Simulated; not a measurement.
# MgTe: converging an optical spectrum

Aim: the cheapest settings that give the static response of MgTe within 1 % of the best run.

Method: DFT, PBE, plane-wave PAW, default files, scalar-relativistic, independent-particle optical response without local fields.

In doubt: the program warns that the response may not be converged on this k-mesh (in some of the runs), which bears on dielectric and field responses.

## (1) The structure

Symmetry: F-43m, No. 216, cubic system. The conventional cell has a = 6.464 Å, b = 6.464 Å, c = 6.464 Å, α = 90.00°, β = 90.00°, γ = 90.00°. Nearest to Te lie 4 Mg at 2.80 Å. Nearest to Mg lie 4 Te at 2.80 Å. Farther neighbours and most contacts between anions are not listed.

## (2) Ground state and bands

The self-consistent density comes first; it also tells whether there is a gap, which decides the occupations and the need for a Drude term.

File input.yaml:

```yaml
crystal:
  lattice:
    - [0.0, 3.2319988239, 3.2319988239]
    - [3.2319988239, 0.0, 3.2319988239]
    - [3.2319988239, 3.2319988239, 0.0]
  atoms:
    - { symbol: Te, position: [0.25, 0.25, 0.25] }
    - { symbol: Mg, position: [0.0, 0.0, 0.0] }
kpoints:
  mp_grid: { grid: [6, 6, 6] }
  band_path:
    path:
      - [[0.0, 0.0, 0.0], [0.5, 0.0, 0.5], [0.5, 0.25, 0.75], [0.375, 0.375, 0.75], [0.0, 0.0, 0.0], [0.5, 0.5, 0.5], [0.625, 0.25, 0.625], [0.5, 0.25, 0.75], [0.5, 0.5, 0.5], [0.375, 0.375, 0.75]]
      - [[0.625, 0.25, 0.625], [0.5, 0.0, 0.5]]
    npoints: 5
scf:
  occupations: { method: fermi_dirac, width: 0.05 }
  n_extra_bands: 6
hamiltonian:
  xc: pbe
  pseudopotentials: { kind: paw }
output:
  forces: true
  stress: true
  populations: true
  write_bands: true
```

Command:

```
> dft run input.yaml --threads 4 --pin off --max-ram 8192MiB --backend cpu --events-out ev --progress --plain --runs-dir out
```

Output:

```text
[...]
Crystal: 2 atoms, lattice volume = 67.522 Å³
Basis set: ecut = 420 eV, 1363 PW (Γ), exchange–correlation on 64×64×64 points (8 copies of the dense FFT grid, shifted against one another)
Bands: 19, of which v1, the nominal top of the filled ones, is band 13 counted from 1 (12 counted from 0)
[...]
Space group: F-43m (ITA 216), of the structure as read, at distance tolerance 4.1e-5 Å
k-points: 16 of 216 (time reversal used)
[...]
preconditioner: auto → none  [insulator: Δε(μ)=2.409 eV  Ē_g=10.321 eV  σ=0.050 eV  W_gap=1.00  n_scr=14 (ndim 8)  ℏωp=12.8 eV  f_vac=0.114  D(μ)=0.00/eV (n_scr^D=0)  ε∞_Penn≈2.5]
[...]
SCF 1 converged in 6 iterations: F = -8905.518843 eV  dr2 = 5.32e-10
[...]
SCF converged after 6 iterations
Free energy (F): -8905.518843 eV
[...]
Fermi energy:    5.551359 eV
[...]
```

Elapsed: 1.2 s, on 4 threads of Arm Neoverse V2, shared host; peak memory 0.34 GiB.

There is a gap, 2.42 eV on the path, so no carriers' term is needed. The cell is left with a pressure of 0.7 GPa, as it stands unrelaxed at this level.

## (3) Spectrum

The spectrum is a sum over vertical transitions between filled and empty bands at the fixed density, so many empty bands are needed.

input.yaml, the sections that differ from step 2:

```yaml
kpoints:
  mp_grid: { grid: [6, 6, 6] }
scf:
  occupations: { method: fixed }
output:
  optics:
    e_range: [0, 15]
    de: 0.05
    sigma: 0.15
    nscf_kmesh: { grid: [10, 10, 10] }
    bands: { spectra_wanted_up_to: 15 }
# crystal, hamiltonian: as in step 2
```

Output:

```text
[...]
Crystal: 2 atoms, lattice volume = 67.522 Å³
Basis set: ecut = 420 eV, 1363 PW (Γ)
Bands: 17, of which v1, the nominal top of the filled ones, is band 13 counted from 1 (12 counted from 0)
[...]
k-points: 16 of 216 (time reversal used)
[...]
SCF 1 converged in 7 iterations: F = -8905.518861 eV  dr2 = 9.10e-12
[...]
SCF converged after 7 iterations
Free energy (F): -8905.518861 eV
[...]
Fermi energy:    4.300827 eV
[...]
(head of the table of spectra)
# eps_inf(xx yy zz) = 6.054500 6.054500 6.054500
# eps_inf_bands = all
# eps_inf_summed_bands(xx yy zz) = 6.000584 6.000584 6.000584
# eps_inf_completed(xx yy zz) = 6.054500 6.054500 6.054500
# k_sum = mesh_cells
# eps2_relative_error = 0.0007
# eps_inf_relative_error = 0.0037
# f_sum_n_eff(xx yy zz) = 11.712807 11.712807 11.712807 of n_electrons = 26.000000
# f_sum_n_eff_momentum_only(xx yy zz) = 7.744804 7.744804 7.744804
# n_bands = 35
# n_bands_set_by = photon_energy
# valid_up_to_ev = 21.535870
# evaluated_top_ev = 101.000000
# all_electron_strengths = true
# band_completion = completed
# lanczos_steps = 7
# wanted_up_to_ev = 15.000000
# change_inside_cells = 0.0002 (estimated)
```

The job ended after 8.5 s (4 threads; peak memory 0.73 GiB).

Table of Im ε, any direction by photon energy; read off at these points:

photon energy (eV), Im ε, any direction and a bar:
```
     2.00        0.0 
     2.50        0.4 #
     3.00        1.1 ##
     3.50        2.3 ###
     4.00        7.7 ###########
     4.50       17.5 ##########################
     4.60       20.1 ##############################
     5.00       11.1 #################
     5.50        6.9 ##########
     6.00        9.7 ##############
     6.10        9.8 ###############
     6.50        6.7 ##########
     7.00        4.1 ######
     7.50        3.1 #####
     8.00        2.5 ####
     8.50        2.0 ###
     9.00        1.3 ##
     9.50        1.0 ##
    10.00        0.9 #
    10.50        0.6 #
    11.00        0.5 #
    11.50        0.4 #
    12.00        0.4 #
    12.50        0.4 #
    13.00        0.4 #
    13.50        0.4 #
    14.00        0.3 
    14.50        0.5 #
    15.00        0.3
```

## (4) K-mesh of the sum at mesh points

A plain sum over mesh points converges slowly, because sharp features of the joint density of states are sampled at few places.

input.yaml: that of step 3 with these lines changed.

```diff
@@ -20,3 +20,4 @@
     sigma: 0.15
-    nscf_kmesh: { grid: [10, 10, 10] }
+    nscf_kmesh: { grid: [4, 4, 4] }
+    kdotp_interpolation: "off"
     bands: { spectra_wanted_up_to: 15 }
```

The other runs of the series differ from it in this setting alone.

| k-mesh of the sum at mesh points | electronic dielectric constant ε∞, mean over x, y and z (by symmetry where fewer were run) | against the last (%) | curve against the last (%) | time | memory (GiB) |
| --- | --- | --- | --- | --- | --- |
| 4×4×4 | 7.192 | +18.80 | 78.1 | 1.9 s | 0.32 |
| 5×5×5 | 6.515 | +7.62 | 60.5 | 2.1 s | 0.33 |
| 7×7×7 | 6.133 | +1.30 | 38.6 | 2.9 s | 0.33 |
| 9×9×9 | 6.068 | +0.23 | 20.8 | 3.8 s | 0.37 |
| 12×12×12 | 6.055 | +0.02 | 15.7 | 6.2 s | 0.46 |
| 16×16×16 | 6.054 | +0.00 | 0.0 | 11 s | 0.64 |

The curve's departure is the area between Im ε of a run and of the last, over the area under the last, as far as both reach. Times are for 4 threads of Arm Neoverse V2, shared host.

The Im ε has structure finer than the step of the table below, so its rows give means over 0.5 eV, whole bins alone (the curve runs from 0 to 15 eV). Peaks (eV: height): 4×4×4 2.40: 7.58, 3.65: 30.5, 4.60: 39.0, 6.00: 16.8, 7.95: 9.57; 9×9×9 3.65: 6.94, 4.20: 14.9, 4.65: 17.8, 6.05: 9.47; 16×16×16 4.60: 21.9, 6.20: 10.1.

The runs together. Im ε against photon energy; means over each step:

| photon energy (eV) | 4×4×4 | 9×9×9 | 16×16×16 |
| --- | --- | --- | --- |
| 1.5 | 0 | 0 | 0 |
| 2.0 | 0.236 | 0.0207 | 0.00371 |
| 2.5 | 3.86 | 0.345 | 0.369 |
| 3.0 | 0.00592 | 1.25 | 1.13 |
| 3.5 | 13.0 | 3.69 | 2.96 |
| 4.0 | 5.80 | 8.21 | 8.14 |
| 4.5 | 24.0 | 14.6 | 16.5 |
| 5.0 | 9.66 | 12.3 | 11.2 |
| 5.5 | 1.89 | 8.68 | 7.69 |
| 6.0 | 9.76 | 8.08 | 9.22 |
| 6.5 | 3.27 | 7.17 | 6.82 |
| 7.0 | 3.22 | 3.98 | 4.02 |
| 7.5 | 3.17 | 3.25 | 3.28 |
| 8.0 | 6.80 | 2.22 | 2.31 |
| 8.5 | 2.73 | 2.01 | 2.05 |
| 9.0 | 1.15 | 1.37 | 1.31 |
| 9.5 | 0.136 | 1.04 | 1.06 |
| 10.0 | 0.988 | 0.843 | 0.863 |
| 10.5 | 0.165 | 0.713 | 0.647 |
| 11.0 | 0.256 | 0.492 | 0.464 |
| 11.5 | 0.509 | 0.351 | 0.438 |
| 12.0 | 0.0809 | 0.470 | 0.438 |
| 12.5 | 0.709 | 0.440 | 0.415 |
| 13.0 | 0.486 | 0.409 | 0.431 |
| 13.5 | 0.484 | 0.364 | 0.363 |
| 14.0 | 0.370 | 0.381 | 0.344 |
| 14.5 | 0.611 | 0.415 | 0.459 |

From 9×9×9 on, the result stays within 1 % of the last run, at 34 % of its time. The curve still moves by 16 % between the last two runs.

## (5) K-mesh with k·p interpolation

Interpolation inside the mesh's cells should converge on much coarser meshes.

input.yaml: that of step 4 with these lines changed.

```diff
@@ -21,3 +21,2 @@
     nscf_kmesh: { grid: [4, 4, 4] }
-    kdotp_interpolation: "off"
     bands: { spectra_wanted_up_to: 15 }
```

The other runs of the series differ from it in this setting alone.

| k-mesh with k·p interpolation | electronic dielectric constant ε∞, mean over x, y and z (by symmetry where fewer were run) | against the last (%) | main peak (eV) | curve against the last (%) | time | memory (GiB) |
| --- | --- | --- | --- | --- | --- | --- |
| 4×4×4 | 6.056 | +0.03 | 4.62 | 0.2 | 2.7 s | 0.53 |
| 6×6×6 | 6.055 | +0.01 | 4.62 | 0.0 | 4.3 s | 0.55 |
| 8×8×8 | 6.055 | +0.01 | 4.62 | 0.0 | 7 s | 0.66 |
| 10×10×10 | 6.054 | +0.00 | 4.62 | 0.1 | 8.5 s | 0.73 |
| 14×14×14 | 6.054 | +0.00 | 4.62 | 0.0 | 13 s | 0.86 |

Times are for 4 threads of Arm Neoverse V2, shared host.

The runs together. The Im ε by photon energy; read off at these points:

| photon energy (eV) | 4×4×4 | 8×8×8 | 14×14×14 |
| --- | --- | --- | --- |
| 2.00 | 0 | 0 | 0 |
| 2.50 | 0.353 | 0.355 | 0.354 |
| 3.00 | 1.08 | 1.07 | 1.07 |
| 3.50 | 2.34 | 2.32 | 2.32 |
| 4.00 | 7.64 | 7.67 | 7.66 |
| 4.50 | 17.5 | 17.5 | 17.5 |
| 4.60 | 20.0 | 20.1 | 20.1 |
| 4.65 | 20.0 | 20.1 | 20.1 |
| 5.00 | 11.1 | 11.1 | 11.1 |
| 5.50 | 6.92 | 6.88 | 6.88 |
| 6.00 | 9.68 | 9.66 | 9.66 |
| 6.50 | 6.66 | 6.67 | 6.66 |
| 7.00 | 4.08 | 4.08 | 4.08 |
| 7.50 | 3.06 | 3.06 | 3.06 |
| 8.00 | 2.48 | 2.48 | 2.48 |
| 8.50 | 1.96 | 1.97 | 1.97 |
| 9.00 | 1.35 | 1.35 | 1.35 |
| 9.50 | 1.03 | 1.03 | 1.03 |
| 10.00 | 0.923 | 0.926 | 0.925 |
| 10.50 | 0.606 | 0.605 | 0.605 |
| 11.00 | 0.484 | 0.484 | 0.484 |
| 11.50 | 0.432 | 0.432 | 0.431 |
| 12.00 | 0.441 | 0.442 | 0.441 |
| 12.50 | 0.420 | 0.415 | 0.416 |
| 13.00 | 0.410 | 0.412 | 0.411 |
| 13.50 | 0.387 | 0.385 | 0.385 |
| 14.00 | 0.338 | 0.330 | 0.329 |
| 14.50 | 0.444 | 0.454 | 0.453 |
| 15.00 | 0.321 | 0.316 | 0.317 |

Even the cheapest run, 4×4×4, lies within 1 % of the last. The whole curve is within 5 % from 4×4×4 on.

## (6) Number of bands

Each empty band adds transitions at higher energy and a little to the static response.

input.yaml: that of step 5 with these lines changed.

```diff
@@ -20,3 +20,3 @@
     sigma: 0.15
-    nscf_kmesh: { grid: [4, 4, 4] }
-    bands: { spectra_wanted_up_to: 15 }
+    nscf_kmesh: { grid: [10, 10, 10] }
+    bands: { spectra_wanted_up_to: 6 }
```

The other runs of the series differ from it in this setting alone.

| number of bands | ε∞ from the summed bands alone | against the last (%) | main peak (eV) | time | memory (GiB) |
| --- | --- | --- | --- | --- | --- |
| 21 bands | 5.93 | -1.92 | 4.62 | 5.8 s | 0.6 |
| 27 bands | 5.979 | -1.12 | 4.62 | 7.1 s | 0.67 |
| 35 bands | 6.001 | -0.76 | 4.62 | 8.5 s | 0.73 |
| 54 bands | 6.032 | -0.24 | 4.62 | 12 s | 0.76 |
| 81 bands | 6.047 | +0.00 | 4.62 | 24 s | 0.86 |

Times are for 4 threads of Arm Neoverse V2, shared host.

The runs together. Table of Im ε, 21 bands = 35 bands = 81 bands by photon energy; read off at these points:

| photon energy (eV) | Im ε, 21 bands = 35 bands = 81 bands |
| --- | --- |
| 2.00 | 0 |
| 2.20 | 0.00475 |
| 2.40 | 0.153 |
| 2.60 | 0.558 |
| 2.80 | 0.843 |
| 3.00 | 1.07 |
| 3.20 | 1.32 |
| 3.40 | 1.73 |
| 3.60 | 3.78 |
| 3.80 | 7.13 |
| 4.00 | 7.67 |
| 4.20 | 9.54 |
| 4.40 | 14.0 |
| 4.60 | 20.1 |
| 4.80 | 15.9 |
| 5.00 | 11.1 |
| 5.20 | 8.24 |
| 5.40 | 6.68 |
| 5.60 | 7.92 |
| 5.80 | 8.72 |
| 6.00 | 9.66 |
| 6.10 | 9.81 |
| 6.20 | 9.43 |
| 6.40 | 7.56 |
| 6.60 | 6.03 |
| 6.80 | 5.00 |

From 35 bands on, the result stays within 1 % of the last run, at 36 % of its time. With the program's estimate for the higher bands added, the runs give 6.054 to 6.056, so the estimate removes most of this error.

## (7) Basis size

The basis has to describe filled and empty states alike.

input.yaml: that of step 6 with these lines changed.

```diff
@@ -15,2 +15,4 @@
   pseudopotentials: { kind: paw }
+basis:
+  ecutwfc: 230.0
 output:
@@ -21,2 +23,2 @@
     nscf_kmesh: { grid: [10, 10, 10] }
-    bands: { spectra_wanted_up_to: 6 }
+    bands: { spectra_wanted_up_to: 15 }
```

The other runs of the series differ from it in this setting alone.

| basis size | electronic dielectric constant ε∞, mean over x, y and z (by symmetry where fewer were run) | against the last (%) | main peak (eV) | curve against the last (%) | time | memory (GiB) |
| --- | --- | --- | --- | --- | --- | --- |
| 230 eV | 6.048 | -0.10 | 4.63 | 1.6 | 5.2 s | 0.66 |
| 290 eV | 6.053 | -0.03 | 4.62 | 0.2 | 6.2 s | 0.68 |
| 360 eV | 6.054 | -0.01 | 4.62 | 0.0 | 7.2 s | 0.7 |
| 420 eV | 6.054 | -0.01 | 4.62 | 0.0 | 8.5 s | 0.73 |
| 520 eV | 6.055 | -0.00 | 4.62 | 0.0 | 11 s | 0.76 |
| 670 eV | 6.055 | +0.00 | 4.62 | 0.0 | 14 s | 0.83 |

Times are for 4 threads of Arm Neoverse V2, shared host.

Even the cheapest run, 230 eV, lies within 1 % of the last. The whole curve is within 5 % from 230 eV on.

## (8) K-mesh of the static perturbation run

This series holds local fields and the functional's kernel, unlike the sums above. Perturbation theory needs no empty bands, but the field response converges with the mesh more slowly than the energy.

input.yaml, the sections that differ from step 7:

```yaml
kpoints:
  mp_grid: { grid: [4, 4, 4] }
dielectric:
  field_mesh: kpoints
# crystal, scf, hamiltonian: as in step 7
# basis: removed
# output: removed
```

The other runs of the series differ from it in this setting alone.

| k-mesh of the static perturbation run | electronic dielectric constant ε∞, mean over x, y and z (by symmetry where fewer were run) | against the last (%) | time | memory (GiB) |
| --- | --- | --- | --- | --- |
| 4×4×4 | 5.171 | -5.86 | 1.8 s | 0.37 |
| 5×5×5 | 5.346 | -2.68 | 2.5 s | 0.4 |
| 6×6×6 | 5.433 | -1.10 | 4 s | 0.46 |
| 8×8×8 | 5.493 | +0.00 | 7.8 s | 0.62 |

Times are for 4 threads of Arm Neoverse V2, shared host.

The last two runs still differ by 1.1 %, so the k-mesh of the static perturbation run isn't converged to 1 % within this series.

## (9) What came out

| Quantity | Value |
| --- | --- |
| k-mesh of the sum at mesh points | 9×9×9 (6.068, 3.8 s) |
| k-mesh with k·p interpolation | 4×4×4 (6.056, 2.7 s) |
| number of bands | 35 bands (6.001, 8.5 s) |
| basis size | 230 eV (6.048, 5.2 s) |
| k-mesh of the static perturbation run | not converged (5.493, 7.8 s) |

In words: Settings that hold the static response within 1 %: k-mesh of the sum at mesh points: 9×9×9; number of bands (summed bands alone): 35 bands; basis size: 230 eV; k-mesh with k·p interpolation: 4×4×4. Not converged here: k-mesh of the static perturbation run. The static response is most sensitive to the k-mesh of the sum at mesh points, where the cheapest run is off by 18.8 %. For the whole curve within 5 %: k-mesh with k·p interpolation: 4×4×4; basis size: 230 eV. Converging each setting alone doesn't prove that they hold together. Convergence concerns the numerics only. In the base spectrum excitons and phonon-assisted transitions are missing, and so are local fields; PBE gaps are as a rule too small, which pulls the onset down and ε∞ up. In the base run ε includes the program's bounded estimate of what the bands above those summed add. Spin-orbit coupling is left out although heavy atoms are present.

[Logs are printed without paths, hosts, clocks, repeated set-up lines and the standing remarks that a program may print on its own settings, such as how far it seeks lower states.]

[Hosts, paths, dates, database ids (printed as entryN), source tags and the programs' standing remarks are cut or masked in the printed files.]
